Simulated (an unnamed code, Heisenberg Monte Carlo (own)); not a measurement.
# Eu2O3: the spin model worked by hand

Given the computed couplings of Eu2O3, work out by hand what they imply, and check the program's own numbers.

Calculated with the unnamed code; PBEsol; plane-wave spin-polarised DFT, collinear, default PAW files, exchange couplings from one run's states.

In doubt: couplings from runs with rigid moments are approximate, which bears on exchange couplings and what follows from them.

## 1. Starting point

It takes space group P-3m1 (No. 164, trigonal). Conventional cell: a = 3.788 Å, b = 3.788 Å, c = 5.821 Å, α = 90.00°, β = 90.00°, γ = 120.00°. Eu has 7 O at 2.27 to 2.60 Å nearest. Nearest to O lie 6 Eu at 2.60 Å. Nearest to O lie 4 Eu at 2.27 to 2.38 Å. Farther neighbours and most contacts between anions are not listed.

## 2. What the run gave

Input file input.yaml:

```yaml
crystal:
  lattice:
    - [3.7882997899, 0.0, 0.0]
    - [-1.8941498949, 3.2807638552, 0.0]
    - [0.0, 0.0, 5.82083711]
  atoms:
    - { symbol: Eu, position: [0.66666667, 0.33333333, 0.75755591], spin: 6.0 }
    - { symbol: Eu, position: [0.33333333, 0.66666667, 0.24244409], spin: 6.0 }
    - { symbol: O, position: [0.0, 0.0, 0.0] }
    - { symbol: O, position: [0.66666667, 0.33333333, 0.34889643] }
    - { symbol: O, position: [0.33333333, 0.66666667, 0.65110357] }
magnetization:
  spin_polarized: true
kpoints:
  mp_grid: { grid: [8, 8, 6] }
  band_path:
    path:
      - [0.0, 0.0, 0.0]
      - [0.5, 0.0, 0.0]
      - [0.3333333333, 0.3333333333, 0.0]
      - [0.0, 0.0, 0.0]
      - [0.0, 0.0, 0.5]
      - [0.5, 0.0, 0.5]
      - [0.3333333333, 0.3333333333, 0.5]
    npoints: 11
hamiltonian:
  xc: pbesol
scf:
  occupations: { method: fermi_dirac, width: 0.05 }
  lower_state_search: "off"
output:
  write_bands: true
  eigenstates:
    nscf_kmesh: { grid: [10, 10, 6] }
    top_band: c78
    exchange_couplings: { magnetic: [{ species: Eu }] }
checkpoint:
  read: ground.run
```

Launch:

```sh
> dft run input.yaml --threads 4 --pin off --max-ram 8192MiB --backend cpu --events-out ev --progress --plain --runs-dir out
```

Numbers of over 12 decimals in the logs are rounded to 6 here.

The log of the run:

```text
[...]
k-point 0 ↑: bands = [... 22 lower, 11.3487, 11.3575, 11.3779, 11.4673, 11.4673, 11.4928, 11.4928, 11.5973, ... 9 higher]
  k-point 1 ↑: bands = [... 22 lower, 11.3492, 11.3569, 11.3715, 11.4513, 11.4513, 11.5060, 11.5060, 11.5797, ... 9 higher]
  k-point 2 ↑: bands = [... 22 lower, 11.3555, 11.3569, 11.3569, 11.4305, 11.4305, 11.5129, 11.5129, 11.5499, ... 9 higher]
  k-point 49 ↓: bands = [... 22 lower, 15.5893, 15.7964, 15.8065, 15.8288, 15.8514, 15.8732, 15.8844, 15.9153, ... 9 higher]
[key lines of the parts left out:]
SCF converged after 2 iterations
Magnetization: 12.0000 μB (32.0000 up, 20.0000 down)
Free energy (F): -19018.596415 eV
Fermi energy:    11.851562 eV
```

Elapsed: 5.2 min, on 4 threads of Arm Neoverse V2, shared host; peak memory 2.5 GiB; 21 min of CPU time.

This run about the ferromagnetic state, at constrained moments, gave the couplings below. The convention is E = −Σ J_ij e_i·e_j over ordered pairs of unit vectors, so every pair counts twice and J > 0 favours parallel moments. The Eu atoms that carry the moments see the same couplings, so one of them stands for all; s is +1 for neighbours whose moment is parallel in this state and −1 for opposed ones.

```
distance (Å)  neighbours z   s  J (meV)
        3.57             3  +1     4.53
        3.71             3  +1     2.67
        3.79             6  +1      4.1
        5.21             3  +1      2.4
        5.30             3  +1    0.259
        5.82             2  +1    0.411
        6.44             6  +1     0.32
        6.52             6  +1    0.104
        6.56             6  +1   0.0604
        6.95            12  +1   0.0831
        7.58             6  +1   0.0357
        8.38             6  +1    0.128
```

Shells beyond 8.38 Å are left out: from this cut on the running sum stays, over the next shells, within 2.5 % of the sum out to 11.8 Å, so closeness to the program's value is partly built in; the exercise shows the formula.

## 3. Mean-field temperature

Replace the neighbours of one spin by their thermal mean, ⟨e_j⟩ = s_j m ẑ. Since each pair enters the energy twice, the spin feels E = −h e_z with h = 2 J₀ m and J₀ = Σ z s J. A classical unit vector in this field has m = L(h/k_BT), and the Langevin function starts as L(x) ≈ x/3. A solution with m ≠ 0 first appears where 2 J₀/(3 k_BT) = 1.

| distance (Å) | z × s × J | term (meV) | running J₀ (meV) | 2 J₀/3k_B (K) |
| --- | --- | --- | --- | --- |
| 3.57 | 3 × (+1) × (4.53) | 13.6 | 13.6 | 105 |
| 3.71 | 3 × (+1) × (2.67) | 8.01 | 21.6 | 167 |
| 3.79 | 6 × (+1) × (4.1) | 24.6 | 46.2 | 357 |
| 5.21 | 3 × (+1) × (2.4) | 7.20 | 53.4 | 413 |
| 5.30 | 3 × (+1) × (0.259) | 0.777 | 54.2 | 419 |
| 5.82 | 2 × (+1) × (0.411) | 0.822 | 55.0 | 426 |
| 6.44 | 6 × (+1) × (0.32) | 1.92 | 56.9 | 440 |
| 6.52 | 6 × (+1) × (0.104) | 0.624 | 57.5 | 445 |
| 6.56 | 6 × (+1) × (0.0604) | 0.362 | 57.9 | 448 |
| 6.95 | 12 × (+1) × (0.0831) | 0.997 | 58.9 | 456 |
| 7.58 | 6 × (+1) × (0.0357) | 0.214 | 59.1 | 457 |
| 8.38 | 6 × (+1) × (0.128) | 0.768 | 59.9 | 463 |

With k_B = 0.08617 meV/K: T = 2 × 59.88 / (3 × 0.08617) = 463 K. The program, summing all shells, gives 470 K.

## 4. A check against total energies

The energy of a collinear order is −Σ z s J a spin, with the signs s of that order. Summed by program over every pair out to 11.8 Å, against the free energies of self-consistent runs at a smearing of 0.05 eV (meV a magnetic atom, above «ferro ++»; q in fractions of the reciprocal vectors of the smallest cell):

| typed order | from the couplings | self-consistent | largest moment (μB) |
| --- | --- | --- | --- |
| antiferro q=(0,0,1/2) +−−+ | 23.7 | 26.5 | 5.97 |
| antiferro +− | 66.4 | 84.5 | 5.95 |
| antiferro q=(0,1/2,0) +−+− | 68.0 | 88.5 | 5.95 |
| antiferro q=(0,1/2,0) +−−+ | 68.7 | 88.5 | 5.95 |
| antiferro q=(0,1/2,1/2) +−−+ | 73.2 | 95.7 | 5.95 |

## 5. Summary of results

- J₀ from the table: 59.9 meV
- mean-field temperature by hand: 463 K
- mean-field temperature of the program: 470 K

The table gives J₀ = 59.9 meV and a mean-field temperature of 463 K, 1.3 % from the program's value. Summed by distance, the neighbours at 3.79 Å support the order most, with 24.6 meV. The couplings miss the energies of the other orders by up to 24 %; leaving out the last 1 Å of pairs moves the sums by up to 0.0728 meV. Fluctuations lower the estimate: 381 K by Tyablikov, 363 K by Monte Carlo (own code), smoothed heat-capacity peak and 402 K by its susceptibility peak, against 470 K in mean field.

**Limits.** Couplings at another state differ pair by pair by 20 % of their summed size (both at constrained moments), so a Heisenberg model is only rough here. In sibling runs with other settings (the kind of rotation and the Hubbard U; 1 of 5 at rigid moments) the mean-field temperature, where this order stays the lowest by its couplings, runs from 25.6 to 369 K; it is not, or not firmly, in 2 (U = 6 eV on Eu f and U = 7.8 eV on Eu f). This exercise is set only for crystals whose listed pairs give the program's mean-field value within 4 %, so that agreement is no test of the method. Temperatures are for classical spins of fixed length. Couplings of f moments are uncertain: rigid ones can be several times the constrained ones, and both can miss. The cell is a computed entry of a database, at its computed volume; whether it is the phase that this substance takes at low temperature was not checked, so the results belong to this structure alone. The program's own search for lower states was off in the run that this rests on. Without a U the 4f levels lie too near the Fermi level, which distorts moments, couplings and any orbital moment. Open f shells have many stationary orbital fillings and no spin–orbit coupling acts here, so the state need not be the lowest and spin-only moments miss the orbital part.

[Logs and program files are shortened in this print: banners, set-up blocks, solver, clock and traceback lines can be left out without a mark of their own.]

[Logs are printed without paths, hosts, clocks, repeated set-up lines and the standing remarks that a program may print on its own settings, such as how far it seeks lower states.]

[Hosts, paths, dates, database ids (printed as entryN), source tags and the programs' standing remarks are cut or masked in the printed files.]

[Where a cell is said to come from a database of computed structures, the database is the Materials Project.]
